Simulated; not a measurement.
# BP (F-43m): modes against uniaxial strain along [001], part 2 of 3

Aim: how do the optical modes of BP (F-43m) shift and split under this strain?

DFT LDA, scalar-relativistic, plane waves, PAW; PAW set soft_1.

So far. Step 3 (Tight relaxation): The forces vanish by symmetry and the pressure is 0.000 GPa, within the tolerances set. The cell now holds 11.32 Å³/atom.

## 4. Zone-centre response at rest

The modes at rest are the reference of the series, and the response to a field gives the dielectric tensor and the Born charges.

input.yaml reads:

```yaml
crystal:
  lattice:
    - [0.0, 2.2452912049, 2.2452912049]
    - [2.2452912049, 0.0, 2.2452912049]
    - [2.2452912049, 2.2452912049, 0.0]
  atoms:
    - { symbol: B, position: [0.0, 0.0, 0.0] }
    - { symbol: P, position: [0.75, 0.75, 0.75] }
kpoints:
  mp_grid: { grid: [12, 12, 12] }
hamiltonian:
  xc: lda
  pseudopotentials: { kind: paw, paw: { folder: soft_1 }, xc_functional: pbe }
scf:
  occupations: { method: fixed }
output:
  eigenvalues: true
phonons:
  method: dfpt
  dielectric: true
  rigid_motions: translations
```

Started as:

```
dft run input.yaml --threads 4 --pin off --max-ram 10240MiB --backend cpu --events-out ev --progress --plain --runs-dir out
```

Numbers of over 12 decimals in the logs are rounded to 6 here.

Output:

```text
[...]
Crystal: 2 atoms, lattice volume = 22.639 Å³
Basis set: ecut = 420 eV, 459 PW (Γ), exchange–correlation on 48×48×48 points (8 copies of the dense FFT grid, shifted against one another)
Bands: 8, of which v1, the nominal top of the filled ones, is band 4 counted from 1 (3 counted from 0)
Symmetry: 24 space group operations
k-points: 280 of 1728 (irreducible under 4 space group operations, time reversal used)
[...]
SCF iter   1: F=—  HF=-877.483926 eV  |F-HF|=—  |Δ(HF+E_count)|=         —  Δρ=9.63e-2  dr2=2.35e0  ethr=3.10e-3  ⟨swp⟩=5.2  Hψ=16403  notcnv=0  defer=531
[...]
SCF iter   7: F=-876.637424 eV  HF=-876.637424 eV  |F-HF|=5.62e-11  |Δ(HF+E_count)|=   2.24e-9  Δρ=5.51e-7  dr2=8.85e-11  ethr=1.25e-12  ⟨swp⟩=9.3  Hψ=19154  notcnv=0
SCF 1 converged in 7 iterations: F = -876.637424 eV  dr2 = 8.85e-11
[...]
NSCF: frozen V_eff on 1 k-points
DFPT response loops at Γ: preconditioner auto → none (the input reference at scf.mixing.eps_inf says where Resta's filter doesn't serve); β = 0.50; Broyden in place of MSR1
── the response to a field inside a basis, on 12×12×12 k-points: an SCF that follows is theirs, and a resumed run solves both again ──
Bands: 5, of which v1, the nominal top of the filled ones, is band 4 counted from 1 (3 counted from 0)
k-points: 182 of 1728 (irreducible under 6 space group operations, time reversal used)
[...]
Eigensolver: Dense (182 Hₖ)
SCF iter   1: F=—  HF=-876.637631 eV  |F-HF|=—  |Δ(HF+E_count)|=         —  Δρ=1.28e-4  dr2=4.42e-7  ethr=1.00e-1
[...]
SCF iter   3: F=-876.637632 eV  HF=-876.637632 eV  |F-HF|=2.98e-9  |Δ(HF+E_count)|=   1.84e-7  Δρ=3.61e-6  dr2=3.83e-9  ethr=1.41e-9
SCF 1 converged in 3 iterations: F = -876.637632 eV  dr2 = 3.83e-9
[...]
SCF converged after 7 iterations
Free energy (F): -876.637424 eV
[...]
Internal energy: -876.637424 eV  (E = F + TS)
E sigma→0 (E₀):  -876.637424 eV
Fermi energy:    9.465788 eV
[...]
--- Band table (eV; the first three rows and the last of 280) ---
[...]
--- Phonons (Γ-DFPT): 2 representative perturbations + reference, on 280 of 1728 k-points (Σ response iterations 5) ---
  k mesh reduced under 4 symmetry operations, with k and −k counted as one. Each operation leaves every solved perturbation unchanged. A smaller set is not considered because the run solves the response to a homogeneous field
  ASR residual: 2.544e-4 → 0.000e0 eV/Å²; symmetrization residual: 1.251e-7 eV/Å²
  ASR residual per site (eV/Å²): 1.83e-4 2.54e-4
  Γ frequencies (cm⁻¹): 0.00 0.00 0.00 820.90 820.90 820.90
  ε∞ (high-frequency dielectric tensor):
        9.184069     0.000000    -0.000000
        0.000000     9.184069     0.000000
       -0.000000     0.000000     9.184069
  ε⁰ (static dielectric tensor: ions relaxed, cell fixed):
        9.349081     0.000000    -0.000000
        0.000000     9.349081     0.000000
       -0.000000     0.000000     9.349081
  ε⁰ − ε∞ (ionic part):
        0.165012    -0.000000    -0.000000
       -0.000000     0.165012    -0.000000
       -0.000000    -0.000000     0.165012
  softest optical mode at Γ: 820.90 cm⁻¹; the repairs (sum rule, projections) moved no ω² at Γ by more than (2.15 cm⁻¹)²
  Born effective charges Z* (e; rows j = field, columns β = displacement):
    site 0:
        -0.64028    0.00000    0.00000
        -0.00000   -0.64028   -0.00000
        -0.00000   -0.00000   -0.64028
    site 1:
         0.64028   -0.00000   -0.00000
         0.00000    0.64028    0.00000
         0.00000    0.00000    0.64028
  Z* charge neutrality: 2.393e-5 e pre-enforcement
  solved inside a basis spanned on kpoints, on 12×12×12 k-points, its susceptibility summed on 16×16×16: ε∞ is read to err by 2.5e-2, Z* by 5.5e-3 e (field_mesh: kpoints solves on kpoints); Z* is corrected for what the basis lacks
  optical modes at Γ without the LO–TO term, one row a degenerate level:
      ω (cm⁻¹)  modes    IR ((D/Å)²/amu)
        820.90      3             3.5409
  optical modes at Γ + LO–TO along q̂ = [1.0000, 0.0000, 0.0000]:
      ω (cm⁻¹)  modes    IR ((D/Å)²/amu)
        820.90      2             2.3606
        828.24      1             1.1803
  optical modes at Γ + LO–TO along q̂ = [0.0000, 1.0000, 0.0000]:
      ω (cm⁻¹)  modes    IR ((D/Å)²/amu)
        820.90      2             2.3606
        828.24      1             1.1803
  optical modes at Γ + LO–TO along q̂ = [0.0000, 0.0000, 1.0000]:
      ω (cm⁻¹)  modes    IR ((D/Å)²/amu)
        820.90      2             2.3606
        828.24      1             1.1803
```

Run time: 8.8 s. Hardware: 4 threads of Arm Neoverse V2, shared host; peak memory 0.5 GiB.

Numbers from this step:

```yaml
sum_rule_residual_before_enforcement: 2.54e-4 eV/Å²
miss_of_the_charge_sum_rule: 2.39e-5 e
estimated_error_of_the_dielectric_tensor: 0.02525
estimated_error_of_the_born_charges: 0.005466 e
point_group: -43m
highest_optical_mode_at_the_zone_centre_no_lo_to_term: 820.9 cm⁻¹
lowest_optical_zone_centre_mode: 820.9 cm⁻¹
mean_high_frequency_dielectric_constant: 9.184
largest_born_charge_third_of_the_trace: -0.6403 e
mean_static_dielectric_constant: 9.349
top_of_the_zone_centre_spectrum_with_the_field: 828.2 cm⁻¹
```

Without the LO-TO term. Patterns of degenerate modes are one choice out of their space. The modes at Γ (shares of kinetic energy by element, %):

| mode | frequency (cm⁻¹) | symmetry | B % | P % |
| --- | --- | --- | --- | --- |
| 1 | 0.0 | acoustic | 26 | 74 |
| 2 | 0.0 | acoustic | 26 | 74 |
| 3 | 0.0 | acoustic | 26 | 74 |
| 4 | 820.9 | T2 | 74 | 26 |
| 5 | 820.9 | T2 | 74 | 26 |
| 6 | 820.9 | T2 | 74 | 26 |

Displacements in mode 4 (820.9 cm⁻¹), the largest set to 1:
```
B1   0.00  1.00  0.00
P2   0.00 -0.35  0.00
```

Optical modes at the zone centre, without and with the macroscopic field of the longitudinal modes; each column is sorted by frequency, so a row need not hold one and the same mode. Modes with and without the field, by row:

| rank among optical modes | no field (cm⁻¹) | q along (1, 0, 0) (cm⁻¹) |
| --- | --- | --- |
| 1 | 820.9 | 820.9 |
| 2 | 820.9 | 820.9 |
| 3 | 820.9 | 828.2 |

Born charge (rows field, columns displacement) (e), principal values of the symmetric part by kind of site:

| atom | atoms with these values | low | middle | high | mean |
| --- | --- | --- | --- | --- | --- |
| B1 | 1 | -0.6403 | -0.6403 | -0.6403 | -0.6403 |
| P2 | 1 | 0.6403 | 0.6403 | 0.6403 | 0.6403 |

In full for B1:

```
-0.6403  0.0000  0.0000
 0.0000 -0.6403  0.0000
 0.0000  0.0000 -0.6403
```

High-frequency dielectric tensor:

```
9.18 0.00 0.00
0.00 9.18 0.00
0.00 0.00 9.18
```

Static dielectric tensor (ions relaxed, fixed cell):

```
9.35 0.00 0.00
0.00 9.35 0.00
0.00 0.00 9.35
```

Transverse modes. Infrared lines, with heights relative to the strongest:

| position (cm⁻¹) | label | relative intensity |
| --- | --- | --- |
| 821 | T2 | 100 |

Before it was imposed, the acoustic sum rule was missed by 2.5e-4 eV/Å² and the charge sum rule by 2.4e-5 e. Small misses are needed for a sound result but don't prove that mesh and cutoff are converged. The lowest optical mode is real, 821 cm⁻¹.

## 5. Relaxation of a member: uniaxial strain of +4 % along [001]

The cell takes a uniaxial strain of +4 % along [001]. The strained length and the angles are held, while the rest of the cell and the atoms relax.

input.yaml, the sections that differ from step 4:

```yaml
crystal:
  lattice:
    - [0.0, 2.2337086882, 2.335102853]
    - [2.2337086882, 0.0, 2.335102853]
    - [2.2337086882, 2.2337086882, 0.0]
  atoms:
    - { symbol: B, position: [0.0, 0.0, 0.0] }
    - { symbol: P, position: [0.75, 0.75, 0.75] }
  conventional_axes: [[-1, 1, 1], [1, -1, 1], [1, 1, -1]]
scf:
  occupations: { method: gaussian, width: 0.02 }
output:
  forces: true
  stress: true
  eigenvalues: true
relax:
  adjacent_minimum: "off"
  f_tol: 0.001
  max_steps: 60
  cell: { stress_tol: 0.01, fix: [c, angles] }
# kpoints, hamiltonian: as in step 4
# phonons: removed
```

Output:

```text
[...]
Crystal: 2 atoms, lattice volume = 23.302 Å³
Basis set: ecut = 420 eV, 475 PW (Γ)
Bands: 8, of which v1, the nominal top of the filled ones, is band 4 counted from 1 (3 counted from 0)
Symmetry: 8 space group operations
[...]
k-points: 163 of 1728 (time reversal used)
[...]
P = ⅓ Tr σ = -4.3588 GPa (-43.588 kbar)
--- Band table (eV; the first three rows and the last of 163) ---
[...]
--- Relaxed structure (3 steps of the walk, 3 accepted, 1 SCFs on fresh bases) ---
[...]
cell:  # Å, volume = 23.2324 Å³
    - [0, 2.230381, 2.335102853]
    - [2.230381, 0, 2.335102853]
    - [2.230381, 2.230381, 0]
  atoms:
    - { symbol: B, position: [0, 0, 0] }
    - { symbol: P, position: [0.750000, 0.750000, 0.750000] }
[key lines of the parts left out:]
SCF converged after 6 iterations
Free energy (F): -876.600789 eV
Fermi energy:    9.687985 eV
```

Run time: 3.8 s. Hardware: 4 threads; peak memory 0.33 GiB; 14 s of CPU time.

Relaxation path:

| step | energy less that of the first step (eV) | largest force component (eV/Å) | pressure (GPa) | volume (Å³) |
| --- | --- | --- | --- | --- |
| 1 | 0.0000 | 0.0000 | -4.83 | 23.30 |
| 2 | -0.0002 | 0.0000 | -4.51 | 23.25 |
| 3 | -0.0002 | 0.0000 | -4.36 | 23.23 |
| 4* | -0.0001 | 0.0000 | -4.36 | 23.23 |

Relaxation steps marked * repeat the geometry before them on a plane-wave basis chosen anew for their cell, so energy and pressure can jump there.

The run keeps the 8 symmetry operations that it works with, so distortions that break them were not tested.

| conventional cell, symmetrised | before | after | change |
| --- | --- | --- | --- |
| a (Å) | 3.159 | 3.154 | -0.1 % |
| b (Å) | 3.159 | 3.154 | -0.1 % |
| c (Å) | 4.670 | 4.670 | -0.0 % |
| volume (Å³/atom) | 11.65 | 11.62 | -0.3 % |

Final coordinates:

```xyz
2
Lattice="0.0000 2.2304 2.3351 2.2304 0.0000 2.3351 2.2304 2.2304 0.0000" Properties=species:S:1:pos:R:3 pbc="T T T"
B     0.0000    0.0000    0.0000
P     3.3456    3.3456    3.5027
```

This step gave:

- pressure: -4.359 GPa
- gap on the k-mesh: 0.8302 eV
- volume per atom: 11.62 Å³

The forces vanish by symmetry.

The cell shrank by 0.3 % in volume.

## 6. Zone-centre modes of the member: uniaxial strain of +4 % along [001]

The zone-centre modes follow for uniaxial strain of +4 % along [001], with the response to a field.

input.yaml, the sections that differ from step 5:

```yaml
crystal:
  lattice:
    - [0.0, 2.2303807965, 2.335102853]
    - [2.2303807965, 0.0, 2.335102853]
    - [2.2303807965, 2.2303807965, 0.0]
  atoms:
    - { symbol: B, position: [0.0, 0.0, 0.0] }
    - { symbol: P, position: [0.75, 0.75, 0.75] }
scf:
  occupations: { method: fixed }
output:
  eigenvalues: true
phonons:
  method: dfpt
  dielectric: true
  rigid_motions: translations
# kpoints, hamiltonian: as in step 5
# relax: removed
```

Output:

```text
[...]
Crystal: 2 atoms, lattice volume = 23.232 Å³
Basis set: ecut = 420 eV, 459 PW (Γ), exchange–correlation on 48×48×48 points (8 copies of the dense FFT grid, shifted against one another)
Bands: 8, of which v1, the nominal top of the filled ones, is band 4 counted from 1 (3 counted from 0)
Symmetry: 8 space group operations
k-points: 868 of 1728 (irreducible under 1 space group operation, time reversal used)
[...]
SCF iter   1: F=—  HF=-877.385931 eV  |F-HF|=—  |Δ(HF+E_count)|=         —  Δρ=9.19e-2  dr2=2.21e0  ethr=3.10e-3  ⟨swp⟩=5.2  Hψ=50899  notcnv=0  defer=1659
[...]
SCF iter   8: F=-876.600789 eV  HF=-876.600789 eV  |F-HF|=1.14e-13  |Δ(HF+E_count)|=  5.45e-11  Δρ=2.50e-8  dr2=1.75e-13  ethr=1.25e-12  ⟨swp⟩=9.6  Hψ=52127  notcnv=0
SCF 1 converged in 8 iterations: F = -876.600789 eV  dr2 = 1.75e-13
[...]
Bands: 5, of which v1, the nominal top of the filled ones, is band 4 counted from 1 (3 counted from 0)
k-points: 468 of 1728 (irreducible under 2 space group operations, time reversal used)
[...]
Eigensolver: Dense (468 Hₖ)
SCF iter   1: F=—  HF=-876.601032 eV  |F-HF|=—  |Δ(HF+E_count)|=         —  Δρ=1.20e-4  dr2=3.95e-7  ethr=1.00e-1
[...]
SCF iter   3: F=-876.601033 eV  HF=-876.601033 eV  |F-HF|=4.21e-9  |Δ(HF+E_count)|=   1.72e-7  Δρ=4.19e-6  dr2=5.40e-9  ethr=1.26e-9
SCF 1 converged in 3 iterations: F = -876.601033 eV  dr2 = 5.40e-9
[...]
SCF converged after 8 iterations
Free energy (F): -876.600789 eV
[...]
Internal energy: -876.600789 eV  (E = F + TS)
E sigma→0 (E₀):  -876.600789 eV
Fermi energy:    9.273067 eV
[...]
--- Band table (eV; the first three rows and the last of 868) ---
[...]
k mesh reduced under 1 symmetry operation, with k and −k counted as one. Each operation leaves every solved perturbation unchanged. A smaller set is not considered because the run solves the response to a homogeneous field
  ASR residual: 1.766e-5 → 0.000e0 eV/Å²; symmetrization residual: 1.242e-7 eV/Å²
  ASR residual per site (eV/Å²): 1.36e-5 1.77e-5
  Γ frequencies (cm⁻¹): 0.00 0.00 0.00 794.44 798.76 798.76
  ε∞ (high-frequency dielectric tensor):
        9.001791     0.000000     0.000000
        0.000000     9.001791     0.000000
        0.000000     0.000000     9.734868
  ε⁰ (static dielectric tensor: ions relaxed, cell fixed):
        9.135847    -0.000000     0.000000
       -0.000000     9.135847     0.000000
        0.000000     0.000000     9.845557
  ε⁰ − ε∞ (ionic part):
        0.134056    -0.000000     0.000000
       -0.000000     0.134056     0.000000
        0.000000     0.000000     0.110689
[...]
Born effective charges Z* (e; rows j = field, columns β = displacement):
    site 0:
        -0.56885    0.00000    0.00000
         0.00000   -0.56885   -0.00000
        -0.00000   -0.00000   -0.51411
    site 1:
         0.56885    0.00000   -0.00000
         0.00000    0.56885    0.00000
         0.00000    0.00000    0.51411
  Z* charge neutrality: 2.722e-4 e pre-enforcement
[...]
optical modes at Γ without the LO–TO term, one row a degenerate level:
      ω (cm⁻¹)  modes    IR ((D/Å)²/amu)
        794.44      1             0.7610
        798.76      2             1.8633
  optical modes at Γ + LO–TO along q̂ = [1.0000, 0.0000, 0.0000]:
      ω (cm⁻¹)  modes    IR ((D/Å)²/amu)
        794.44      1             0.7610
        798.76      1             0.9316
        804.68      1             0.9316
  optical modes at Γ + LO–TO along q̂ = [0.0000, 1.0000, 0.0000]:
      ω (cm⁻¹)  modes    IR ((D/Å)²/amu)
        794.44      1             0.7610
        798.76      1             0.9316
        804.68      1             0.9316
  optical modes at Γ + LO–TO along q̂ = [0.0000, 0.0000, 1.0000]:
      ω (cm⁻¹)  modes    IR ((D/Å)²/amu)
        798.76      2             1.8633
        798.94      1             0.7610
```

The job ended after 30 s (4 threads; peak memory 0.95 GiB).

This step gave:

```
sum-rule residual before enforcement                    : 1.77e-5 eV/Å²
miss of the charge sum rule                             : 2.72e-4 e
estimated error of the dielectric tensor                : 0.02640
estimated error of the Born charges                     : 0.005933 e
point group                                             : -42m
highest optical mode at the zone centre (no LO-TO term) : 798.8 cm⁻¹
lowest optical zone-centre mode                         : 794.4 cm⁻¹
mean high-frequency dielectric constant                 : 9.246
largest Born charge (third of the trace)                : -0.5506 e
mean static dielectric constant                         : 9.372
top of the zone-centre spectrum with the field          : 804.7 cm⁻¹
```

Without the LO-TO term. Patterns of degenerate modes are one choice out of their space. Modes at Γ, with each element's share of the kinetic energy:

| mode | frequency (cm⁻¹) | symmetry | B % | P % |
| --- | --- | --- | --- | --- |
| 1 | 0.0 | acoustic | 26 | 74 |
| 2 | 0.0 | acoustic | 26 | 74 |
| 3 | 0.0 | acoustic | 26 | 74 |
| 4 | 794.4 | B2 | 74 | 26 |
| 5 | 798.8 | E | 74 | 26 |
| 6 | 798.8 | E | 74 | 26 |

Transverse modes. Lines of the infrared spectrum (strongest = 100):

| position (cm⁻¹) | label | relative intensity |
| --- | --- | --- |
| 794 | B2 | 41 |
| 799 | E | 100 |

Without the LO-TO term the lowest optical mode is real, 794 cm⁻¹, and the highest lies at 798.8 cm⁻¹.

## 7. A member of the series: uniaxial strain of -4 % along [001]

The cell takes a uniaxial strain of -4 % along [001]. The strained length and the angles are held, while the rest of the cell and the atoms relax.

input.yaml, the sections that differ from step 6:

```yaml
crystal:
  lattice:
    - [0.0, 2.2593680812, 2.1554795568]
    - [2.2593680812, 0.0, 2.1554795568]
    - [2.2593680812, 2.2593680812, 0.0]
  atoms:
    - { symbol: B, position: [0.0, 0.0, 0.0] }
    - { symbol: P, position: [0.75, 0.75, 0.75] }
  conventional_axes: [[-1, 1, 1], [1, -1, 1], [1, 1, -1]]
scf:
  occupations: { method: gaussian, width: 0.02 }
output:
  forces: true
  stress: true
  eigenvalues: true
relax:
  adjacent_minimum: "off"
  f_tol: 0.001
  max_steps: 60
  cell: { stress_tol: 0.01, fix: [c, angles] }
# kpoints, hamiltonian: as in step 6
# phonons: removed
```

Output:

```text
[...]
Crystal: 2 atoms, lattice volume = 22.006 Å³
Basis set: ecut = 420 eV, 427 PW (Γ)
Bands: 8, of which v1, the nominal top of the filled ones, is band 4 counted from 1 (3 counted from 0)
Symmetry: 8 space group operations
[...]
k-points: 163 of 1728 (time reversal used)
[...]
P = ⅓ Tr σ = 4.2809 GPa (42.809 kbar)
--- Band table (eV; the first three rows and the last of 163) ---
[...]
--- Relaxed structure (3 steps of the walk, 3 accepted, 1 SCFs on fresh bases) ---
[...]
cell:  # Å, volume = 22.1093 Å³
    - [0, 2.264650, 2.1554795568]
    - [2.264650, 0, 2.1554795568]
    - [2.264650, 2.264650, 0]
  atoms:
    - { symbol: B, position: [0, 0, 0] }
    - { symbol: P, position: [0.750000, 0.750000, 0.750000] }
[key lines of the parts left out:]
SCF converged after 5 iterations
Free energy (F): -876.600514 eV
Fermi energy:    10.296243 eV
```

Elapsed: 3.7 s, on 4 threads; peak memory 0.32 GiB; 14 s of CPU time.

Step by step:

| step | energy less that of the first step (eV) | largest force component (eV/Å) | pressure (GPa) | volume (Å³) |
| --- | --- | --- | --- | --- |
| 1 | 0.0000 | 0.0000 | 5.19 | 22.01 |
| 2 | -0.0002 | 0.0000 | 4.66 | 22.07 |
| 3 | -0.0003 | 0.0000 | 4.28 | 22.11 |
| 4* | -0.0004 | 0.0000 | 4.28 | 22.11 |

Relaxation steps marked * repeat the geometry before them on a plane-wave basis chosen anew for their cell, so energy and pressure can jump there.

Forces are held to the 8 operations that the run works with; a distortion that breaks them can't arise in this run.

| conventional cell, symmetrised | before | after | change |
| --- | --- | --- | --- |
| a (Å) | 3.195 | 3.203 | +0.2 % |
| b (Å) | 3.195 | 3.203 | +0.2 % |
| c (Å) | 4.311 | 4.311 | +0.0 % |
| volume (Å³/atom) | 11.00 | 11.05 | +0.5 % |

The relaxed structure:

```xyz
2
Lattice="0.0000 2.2646 2.1555 2.2646 0.0000 2.1555 2.2646 2.2646 0.0000" Properties=species:S:1:pos:R:3 pbc="T T T"
B     0.0000    0.0000    0.0000
P     3.3970    3.3970    3.2332
```

This step gave:

```yaml
pressure: 4.281 GPa
gap_on_the_k_mesh: 0.3679 eV
volume_per_atom: 11.05 Å³
```

The forces vanish by symmetry.

[end of part 2 of 3]

[Logs are printed without paths, hosts, clocks, repeated set-up lines and the standing remarks that a program may print on its own settings, such as how far it seeks lower states.]

[Hosts, paths, dates, database ids (printed as entryN), source tags and the programs' standing remarks are cut or masked in the printed files.]
